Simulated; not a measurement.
## TbRh2Si2 with antiparallel moments: unfolded bands

Wanted: the spectral function A(k,E) of TbRh2Si2 with antiparallel moments along the parent's path. Spin–orbit coupling is left out of the bands unless a step names it.

Method: DFT, LDA+U, plane-wave PAW, default files, scalar-relativistic.

In doubt: a part-filled 4f shell, where there is one, can sit in one of many states, so energies may not be the lowest and differences between runs may mislead; derivatives with an open 4f shell can jump between states, which bears on forces and vibrations.

**1. Set-up**

Symmetry: I4/mmm, No. 139, tetragonal system. Conventional cell: a = 4.037 Å, b = 4.037 Å, c = 9.950 Å, α = 90.00°, β = 90.00°, γ = 90.00°. Nearest to Tb lie 10 Si at 3.11 to 3.75 Å and 8 Rh at 3.20 Å. Nearest to Rh lie 4 Si at 2.38 Å and 4 Rh at 2.85 Å and 4 Tb at 3.20 Å. Nearest to Si lie 4 Rh at 2.38 Å and 1 Si at 2.45 Å and 5 Tb at 3.11 to 3.75 Å. How the cell was made: magnetic; ordering vector: [0.5, 0.5, 0.5]. Farther neighbours are not listed.

**2. Effective bands**

The supercell folds the bands of 2 small cells together. Projecting each state on the small cell's wave vectors undoes that and gives the initial-state part of what angle-resolved photoemission maps, without matrix elements.

input.yaml

```yaml
crystal:
  lattice:
    - [4.037, 0.0, 0.0]
    - [0.0, 4.037, 0.0]
    - [0.0, 0.0, 9.95]
  atoms:
    - { symbol: Tb, position: [0.0, 0.0, 0.0], spin: 6.0 }
    - { symbol: Tb, position: [0.5, 0.5, 0.5], spin: -6.0 }
    - { symbol: Rh, position: [0.5, 0.0, 0.25], spin: 0.6 }
    - { symbol: Rh, position: [0.0, 0.5, 0.75], spin: -0.6 }
    - { symbol: Rh, position: [0.0, 0.5, 0.25], spin: 0.6 }
    - { symbol: Rh, position: [0.5, 0.0, 0.75], spin: -0.6 }
    - { symbol: Si, position: [0.0, 0.0, 0.623] }
    - { symbol: Si, position: [0.5, 0.5, 0.123] }
    - { symbol: Si, position: [0.0, 0.0, 0.377] }
    - { symbol: Si, position: [0.5, 0.5, 0.877] }
magnetization:
  spin_polarized: true
kpoints:
  mp_grid: { grid: [8, 8, 4] }
scf:
  occupations: { method: fermi_dirac, width: 0.05 }
  n_extra_bands: 13
hamiltonian:
  xc: lda
  pseudopotentials: { kind: paw }
  hubbard: [{ species: Tb, l: f, u_eff: 6 }]
output:
  forces: true
  stress: true
  dos:
    projected: true
    de: 0.05
    e_range: [-30, 12]
    method: { smearing: { sigma: 0.1, scheme: gaussian } }
  eigenstates:
    kpoints:
      - [0.0, 0.0, 0.0]
      - [0.04166667, 0.04166667, 0.0]
      - [0.08333333, 0.08333333, 0.0]
      - [0.125, 0.125, 0.0]
      - [0.16666667, 0.16666667, 0.0]
      - [0.20833333, 0.20833333, 0.0]
      # [... 35 more points ...]
      - [0.34807667, 0.0, 0.0]
      - [0.417692, 0.0, 0.0]
    e_range: [-9.0, 4.0]
    unfold: { supercell_matrix: [[0, 1, 1], [1, 0, 1], [1, 1, 0]] }
  write_density: true
  write_potential: true
  elf: true
  volumetric_format: npy
```

On the command line:

```bash
$ dft run input.yaml --threads 4 --pin off --max-ram 12288MiB --backend cpu --events-out ev --progress --plain --runs-dir out
```

Numbers of over 12 decimals in the logs are rounded to 6 here.

The program printed:

```text
Tb: projections on atomic orbitals take those of the free atom [Kr 4d10] 4f9 5s2 5p6 5d0 6s2, of charge +0.00 (hamiltonian.pseudopotentials.projection_atoms); the dataset's partial waves leave at most 4.5e-4 of an orbital's norm unspanned inside its sphere
Rh: projections on atomic orbitals take those of the free atom [Ar 3d10] 4s2 4p6 4d8 5s1, of charge +0.00 (hamiltonian.pseudopotentials.projection_atoms); the dataset's partial waves leave at most 8.9e-6 of an orbital's norm unspanned inside its sphere
Si: projections on atomic orbitals take those of the free atom [Ne] 3s2 3p2, of charge +0.00 (hamiltonian.pseudopotentials.projection_atoms); the dataset's partial waves leave at most 6.1e-8 of an orbital's norm unspanned inside its sphere
scf.n_extra_bands = 13 over 61 filled bands (N_el = 122.0): the run solves 74 bands
Engine: dft, x86_64-unknown-linux-gnu
Pseudopotentials: kind: paw
Pseudopotential: Tb, paw, valence charge 19, recommended cutoff 420 eV (normal), Tb.paw
Pseudopotential: Rh, paw, valence charge 17, recommended cutoff 420 eV (normal), Rh.paw
Pseudopotential: Si, paw, valence charge 4, recommended cutoff 420 eV (normal), Si.paw
Functional definition: SPW92
  exchange = slater_x
  correlation = pw_c
Crystal: 10 atoms, lattice volume = 162.159 Å³
Basis set: ecut = 420 eV, 3201 PW (Γ)
Bands: 81, of which v1, the nominal top of the filled ones, is band 61 counted from 1 (60 counted from 0)
Symmetry: 8 space group operations
Space group: P4mm (ITA 99), of the structure as read, at distance tolerance 5.5e-5 Å
Magnetic group: BNS 99.170 (UNI 830), of the structure as read, at distance tolerance 5.5e-5 Å
k-points: 45 of 256 (time reversal used)
Non-local potential: Tb, projectors of the file, l = 0: 3, l = 1: 2, l = 2: 2, l = 3: 3
Non-local potential: Rh, projectors of the file, l = 0: 3, l = 1: 2, l = 2: 2, l = 3: 1
Non-local potential: Si, projectors of the file, l = 0: 2, l = 1: 2, l = 2: 2
PAW form: soft (Blöchl's): semilocal exchange-correlation on the pseudo side does not see the compensation charge
PAW frozen core: Tb, regenerated for the run's functional, and the local potential with it (the file was generated under x = pbe(κ = 0.804, μ = 0.219515), c = pbe(β = 0.066725))
PAW frozen core: Rh, regenerated for the run's functional, and the local potential with it (the file was generated under x = pbe(κ = 0.804, μ = 0.219515), c = pbe(β = 0.066725))
PAW frozen core: Si, regenerated for the run's functional, and the local potential with it (the file was generated under x = pbe(κ = 0.804, μ = 0.219515), c = pbe(β = 0.066725))
PAW one-centre angular grid: Tb, 590 points (default); XC on 64 Gauss nodes
PAW one-centre angular grid: Rh, 590 points (default); XC on 64 Gauss nodes
PAW one-centre angular grid: Si, 110 points (default); XC on 64 Gauss nodes
Initial density: superposition of atomic densities (chi_scale 0.1, normalization cell)
Starting moments: Σ|m| = 2.4 μB on 4 of 10 sites
Starting magnetic order: antiferromagnet; a translation exchanges its spin sublattices: spin-degenerate at every k-point
Initial wavefunctions: pseudopotential atomic-orbital guess
Functional: x = slater, c = lda
SCF iter   1: F=—  HF=-47029.412454 eV  |F-HF|=—  |Δ(HF+E_count)|=         —  Δρ=6.56e-2 (↑6.56e-2 ↓6.56e-2)  dr2=2.12e1  dr2_m=1.77e0  M=0.000 μB ∫|m|=12.707 μB  β_m=0.30  ethr=3.10e-3  ⟨swp⟩=6.2  Hψ=28260  notcnv=0  defer=46
preconditioner: auto → Kerker (q_TF=auto, 2.602 Å⁻¹)  [metal: Δε(μ)=0.008 eV  Ē_g=8.997 eV  σ=0.050 eV  W_gap=0.04  n_scr=56 (ndim 8)  ℏωp=27.0 eV  f_vac=0.000  D(μ)=3.42/eV (n_scr^D=18)]
spin=Collinear: Kerker preconditioning applied to the charge; magnetization (m = ρ↑ − ρ↓) channel mixes plain (no charge-response kernel on spin).
SCF iter   2: F=—  HF=-47027.122721 eV  |F-HF|=—  |Δ(HF+E_count)|=    2.29e0  Δρ=3.88e-2 (↑3.88e-2 ↓3.88e-2)  dr2=5.01e0  dr2_m=1.10e0  M=0.000 μB ∫|m|=12.684 μB  β_m=0.47  ethr=3.10e-3  ⟨swp⟩=2.3  Hψ=12833  notcnv=0
SCF iter   3: F=—  HF=-47027.151845 eV  |F-HF|=—  |Δ(HF+E_count)|=   2.91e-2  Δρ=1.51e-2 (↑1.51e-2 ↓1.51e-2)  dr2=1.15e0  dr2_m=1.91e-1  M=-0.000 μB ∫|m|=12.611 μB  β_m=0.67  ethr=3.10e-3  ⟨swp⟩=2.8  Hψ=13273  notcnv=0
SCF iter   4: F=—  HF=-47026.929753 eV  |F-HF|=—  |Δ(HF+E_count)|=   2.22e-1  Δρ=2.69e-3 (↑2.68e-3 ↓2.69e-3)  dr2=5.99e-2  dr2_m=8.90e-4  M=-0.000 μB ∫|m|=12.632 μB  β_m=0.84  ethr=9.45e-4  ⟨swp⟩=3.5  Hψ=14854  notcnv=0
SCF iter   5: F=—  HF=-47026.953057 eV  |F-HF|=—  |Δ(HF+E_count)|=   2.33e-2  Δρ=1.20e-3 (↑1.19e-3 ↓1.20e-3)  dr2=1.06e-2  dr2_m=7.79e-4  M=0.000 μB ∫|m|=12.641 μB  β_m=0.77  ethr=4.91e-5  ⟨swp⟩=3.0  Hψ=13881  notcnv=0
SCF iter   6: F=—  HF=-47026.952197 eV  |F-HF|=—  |Δ(HF+E_count)|=   8.60e-4  Δρ=7.80e-4 (↑7.80e-4 ↓7.77e-4)  dr2=2.81e-3  dr2_m=2.45e-5  M=0.000 μB ∫|m|=12.637 μB  β_m=0.74  ethr=8.72e-6  ⟨swp⟩=2.1  Hψ=13978  notcnv=0
SCF iter   7: F=—  HF=-47026.951569 eV  |F-HF|=—  |Δ(HF+E_count)|=   6.28e-4  Δρ=1.99e-4 (↑1.99e-4 ↓1.99e-4)  dr2=1.89e-4  dr2_m=1.57e-5  M=-0.000 μB ∫|m|=12.632 μB  β_m=0.87  ethr=2.31e-6  ⟨swp⟩=2.0  Hψ=12433  notcnv=0
SCF iter   8: F=—  HF=-47026.951496 eV  |F-HF|=—  |Δ(HF+E_count)|=   7.34e-5  Δρ=7.31e-5 (↑7.31e-5 ↓7.29e-5)  dr2=6.16e-5  dr2_m=5.79e-7  M=-0.000 μB ∫|m|=12.630 μB  β_m=0.94  ethr=1.55e-7  ⟨swp⟩=2.0  Hψ=13064  notcnv=0
Bands: 74, of which v1, the nominal top of the filled ones, is band 61 counted from 1 (60 counted from 0)
Symmetry: 4 space group operations
k-points: 75 of 256 (time reversal used)
Initial density: handed on by an earlier stage of this run
Starting moments: Σ|m| = 2.4 μB on 4 of 10 sites; this step starts from the density that it was given
SCF iter   1: F=—  HF=-47026.971162 eV  |F-HF|=—  |Δ(HF+E_count)|=         —  Δρ=1.02e-2 (↑1.02e-2 ↓1.02e-2)  dr2=5.29e-2  dr2_m=7.80e-2  M=0.000 μB ∫|m|=12.626 μB  ethr=8.20e-7  ⟨swp⟩=9.0  Hψ=64495  notcnv=0  defer=320
iteration 1: the SCF starts in the orbital order of the open f shells that the search before it chose, by its bands or by converging an SCF in each of two, with that order's moments; no other order was found more than 0.2 meV higher (one found slightly lower counts as degenerate)
preconditioner: auto → Kerker (q_TF=auto, 2.602 Å⁻¹)  [metal: Δε(μ)=0.010 eV  Ē_g=8.431 eV  σ=0.050 eV  W_gap=0.05  n_scr=56 (ndim 8)  ℏωp=27.0 eV  f_vac=0.000  D(μ)=3.58/eV (n_scr^D=18)]
spin=Collinear: Kerker preconditioning applied to the charge; magnetization (m = ρ↑ − ρ↓) channel mixes plain (no charge-response kernel on spin).
SCF iter   2: F=—  HF=-47026.981020 eV  |F-HF|=—  |Δ(HF+E_count)|=         —  Δρ=5.47e-4 (↑5.47e-4 ↓5.47e-4)  dr2=1.59e-3  dr2_m=7.02e-5  M=0.000 μB ∫|m|=12.629 μB  β_m=0.30  ethr=8.20e-7  ⟨swp⟩=5.4  Hψ=40804  notcnv=0
Mixer restart at iter 2: flushing history
SCF iter   3: F=—  HF=-47026.980778 eV  |F-HF|=—  |Δ(HF+E_count)|=   2.43e-4  Δρ=3.34e-4 (↑3.34e-4 ↓3.34e-4)  dr2=3.57e-4  dr2_m=3.60e-5  M=0.000 μB ∫|m|=12.629 μB  β_m=0.42  ethr=8.20e-7  ⟨swp⟩=2.0  Hψ=18843  notcnv=0  defer=4
SCF iter   4: F=—  HF=-47026.980712 eV  |F-HF|=—  |Δ(HF+E_count)|=   6.59e-5  Δρ=1.47e-4 (↑1.47e-4 ↓1.47e-4)  dr2=6.09e-5  dr2_m=7.25e-6  M=0.000 μB ∫|m|=12.628 μB  β_m=0.61  ethr=2.92e-7  ⟨swp⟩=2.6  Hψ=16042  notcnv=0  defer=23
SCF iter   5: F=—  HF=-47026.980696 eV  |F-HF|=—  |Δ(HF+E_count)|=   1.53e-5  Δρ=1.86e-5 (↑1.83e-5 ↓1.86e-5)  dr2=3.24e-6  dr2_m=7.22e-8  M=0.000 μB ∫|m|=12.628 μB  β_m=0.80  ethr=5.00e-8  ⟨swp⟩=2.1  Hψ=17252  notcnv=0  defer=18
SCF iter   6: F=—  HF=-47026.980696 eV  |F-HF|=—  |Δ(HF+E_count)|=   1.44e-7  Δρ=5.59e-6 (↑4.98e-6 ↓5.59e-6)  dr2=2.31e-7  dr2_m=1.05e-8  M=0.000 μB ∫|m|=12.628 μB  β_m=0.90  ethr=2.65e-9  ⟨swp⟩=2.0  Hψ=16524  notcnv=0  defer=12
SCF iter   7: F=—  HF=-47026.980697 eV  |F-HF|=—  |Δ(HF+E_count)|=   7.47e-8  Δρ=5.81e-6 (↑5.29e-6 ↓5.81e-6)  dr2=2.56e-7  dr2_m=5.07e-9  M=0.000 μB ∫|m|=12.628 μB  β_m=0.81  ethr=1.89e-10  ⟨swp⟩=2.0  Hψ=19565  notcnv=0  defer=19
SCF iter   8: F=-47026.980697 eV  HF=-47026.980697 eV  |F-HF|=6.48e-10  |Δ(HF+E_count)|=   1.46e-8  Δρ=2.88e-6 (↑2.59e-6 ↓2.88e-6)  dr2=3.65e-8  dr2_m=3.13e-9  M=0.000 μB ∫|m|=12.628 μB  ethr=8.20e-11  ⟨swp⟩=10.8  Hψ=84817  notcnv=0
SCF 1 converged in 8 iterations: F = -47026.980697 eV  dr2 = 3.65e-8
  greatest PAW one-centre occupation: 1.000 electrons in one spin orbital (limit 2), on the Rh atom at site 5 (counted from 0), in its partial waves of l = 0
NSCF: frozen V_eff on 43 k-points
SCF converged after 16 iterations (8 of them in the search for the orbital order of the open f shells)
Magnetization: 0.0000 μB (61.0000 up, 61.0000 down)
Absolute magnetization: 12.6285 μB (∫|ρ↑−ρ↓|, with the PAW one-centre terms)
Spin contamination: 6.1286 ħ² per cell (⟨S²⟩ above its minimum at these occupations)
Per-site moments (μB) at R_I (Å): [(6.094443, 1.281176), (-6.094443, 1.281176), (0.00390155, 0.982335), (-0.00390112, 0.982335), (-0.0039014, 0.982335), (0.00390194, 0.982335), (-0.000572054, 0.982335), (0.000572144, 0.982335), (-0.000572204, 0.982335), (0.000571855, 0.982335)]
Free energy (F): -47026.980697 eV
Harris-Foulkes:  -47026.980697 eV  (|F-HF|=6.48e-10)
Internal energy: -47026.949168 eV  (E = F + TS)
E sigma→0 (E₀):  -47026.964932 eV
Entropy (-TS):   -0.031528 eV (-3.153 meV/atom)
Fermi energy:    16.054885 eV
--- Per-component energies (eV) ---
  E_band       = -597.076523
  E_kinetic    = 3194.346408
  E_local      = -14286.173784  (includes V_loc(G=0)·N_el)
  E_nonlocal   = 2862.027383
  E_hartree    = 5539.383997
  E_xc         = -1493.661543
  E_vxc        = -1731.899394  (∫ρ·V_xc dr)
  E_hubbard    = 0.386324  (on-site DFT+U / exact-exchange correction)
  E_vhub       = -47.238622  (the Hubbard potential's part of the band-sum identity)
  E_paw        = -28802.018404  (= ΣΔE_a)
  E_vpaw       = -1666.902551  (= ΣTr[D̂ρ^β])
  E_aug_tail   = 0.003164  (compensation charges beyond the density's cutoff)
  E_ewald      = -14046.924508
  E_core_change = 5.681794  (= ΣΔE_core)
  E_smearing   = -0.031528  (= −TS)
  E_closure    = 0.000000  (closes the sum)
  Σ components = -47026.980697   (vs F -47026.980697, Δ=0.00e0)
--- Forces (eV/Å), atoms counted from 1 ---
  atom   1  Tb     0.00000000     0.00000000     0.00000652
  atom   2  Tb    -0.00000000     0.00000000    -0.00000637
  atom   3  Rh     0.00000000     0.00000000     0.01832924
  atom   4  Rh     0.00000000     0.00000000     0.01831645
  atom   5  Rh    -0.00000000     0.00000000    -0.01831607
  atom   6  Rh    -0.00000000     0.00000000    -0.01832932
  atom   7  Si    -0.00000000     0.00000000     0.02520002
  atom   8  Si    -0.00000000     0.00000000     0.02518505
  atom   9  Si     0.00000000     0.00000000    -0.02519339
  atom  10  Si     0.00000000     0.00000000    -0.02519169
  max |Σ_I F_I| component: 4.39e-7 eV/Å
--- Stress (GPa, compression-positive) ---
       -6.281471      -0.000000      -0.000000
       -0.000000      -6.153165      -0.000000
       -0.000000      -0.000000      -5.075001
  P = ⅓ Tr σ = -5.8365 GPa (-58.365 kbar)
--- Band table (eV; the first three rows and the last of 150) ---
  k-point 0 ↑: bands = [... 57 lower, 15.4365, 15.6970, 15.6994, 16.0047, 16.0048, 16.0128, 17.4278, 17.7748, ... 9 higher]
  k-point 1 ↑: bands = [... 57 lower, 15.5930, 15.5978, 15.6795, 15.7930, 16.0047, 16.0048, 17.1728, 17.8206, ... 9 higher]
  k-point 2 ↑: bands = [... 57 lower, 15.3316, 15.4099, 15.4131, 16.0047, 16.0048, 16.3299, 16.7085, 17.8609, ... 9 higher]
  k-point 74 ↓: bands = [... 57 lower, 14.2050, 14.5163, 14.5277, 14.5301, 14.5349, 16.7003, 16.7045, 16.7265, ... 9 higher]
Occupation matrices written to <dir>
```

It took 2.2 min on 4 threads of Intel Xeon Platinum 8488C (Sapphire Rapids), shared host; peak memory 1.8 GiB; 8.5 min of CPU time.

Numbers from this step:

| Item | Value |
| --- | --- |
| free energy | -47026.9807 eV |
| energy at zero smearing | -47026.9649 eV |
| smearing term TS | 0.03153 eV |
| Fermi energy | 16.05 eV |
| absolute magnetization | 12.63 μB |
| symmetry operations | 4 |
| pressure | -5.837 GPa |
| zero of energy | Fermi level |
| share of occupied states in no projected shell | 0.0088 of the occupied states in the window |
| DOS at the Fermi level | 3.785 states/eV/cell |

A(k,E), total, spin up over k along the path and E. Zero: Fermi level.

Ten even steps from '_' (0.21 eV⁻¹) to '@' (6.34 eV⁻¹), each cell a mean:
```
**++========================++******++++****++++++++++##****
==--::::::::::--------------++++==--======----------====++--
__..____________________..--::____....::..______..::....::..
____::::::----------====--..______..__..______....__..::..::
..::::::::..____..________________..--..::....::..::--::..--
::..______________________............::..::--::****..____..
++======--::..__________....__________..--++++++--..--______
==++::..::----====----==--::::....::::==++====--::::----____
--==####++==++==++++**++--::........==**----::________----__
++++--==++==----::::----====++==::++++--++++==::______..====
--::::..::==----==--::::==++====**==::--::----++++====::::++
..::::....::**@@@@@@@@@@++--++++====--..::..::..::::----::--
....::++##**++==++++++**%%%%######**==--......::------==++++
::::======::::......____..::--====--::--::::........::--****
++++::..::--________________::::------==++++++******++==--::
____..::..__::..........------::::::--..________________::::
____..::::..::----------..____________..______........::____
....____________________________________............________
______________..........____________________________________
..::::::----::::::::::::--::................................
::::::....................::------------::::::::............
********++++++++++++++++++++******************##**++++++**##
```
Columns: k along the path (Å⁻¹) from 0 to 4.32 (not evenly spaced); rows upwards: E (eV) from -8.7 to 2.45.

A(k,E), total, spin dn over k along the path and E. Zero: Fermi level.

Ten even steps from '_' (0.21 eV⁻¹) to '@' (6.34 eV⁻¹), each cell a mean:
```
**++========================++******++++****++++++++++##****
==--::::::::::--------------++++==--======----------====++--
__..____________________..--::____....::..______..::....::..
____::::::----------====--..______..__..______....__..::..::
..::::::::..____..________________..--..::....::..::--::..--
::..______________________............::..::--::****..____..
++======--::..__________....__________..--++++++--..--______
==++::..::----====----==--::::....::::==++====--::::----____
--==####++==++==++++**++--::........==**----::________----__
++++--==++==----::::----====++==::++++--++++==::______..====
--::::..::==----==--::::==++====**==::--::----++++====::::++
..::::....::**@@@@@@@@@@++--++++====--..::..::..::::----::--
....::++##**++==++++++**%%%%######**==--......::------==++++
::::======::::......____..::--====--::--::::........::--****
++++::..::--________________::::------==++++++******++==--::
____..::..__::..........------::::::--..________________::::
____..::::..::----------..____________..______........::____
....____________________________________............________
______________..........____________________________________
..::::::----::::::::::::--::................................
::::::....................::------------::::::::............
********++++++++++++++++++++******************##**++++++**##
```
Columns: k along the path (Å⁻¹) from 0 to 4.32 (not evenly spaced); rows upwards: E (eV) from -8.7 to 2.45.

[end of part 1 of 3]

[Logs are printed without paths, hosts, clocks, repeated set-up lines and the standing remarks that a program may print on its own settings, such as how far it seeks lower states.]

[Hosts, paths, dates, database ids (printed as entryN), source tags and the programs' standing remarks are cut or masked in the printed files.]

[Maps of the electrostatic potential energy from the program leave out the sawtooth potential of an applied field or a dipole correction, so their vacuum need not be flat; work functions include it.]
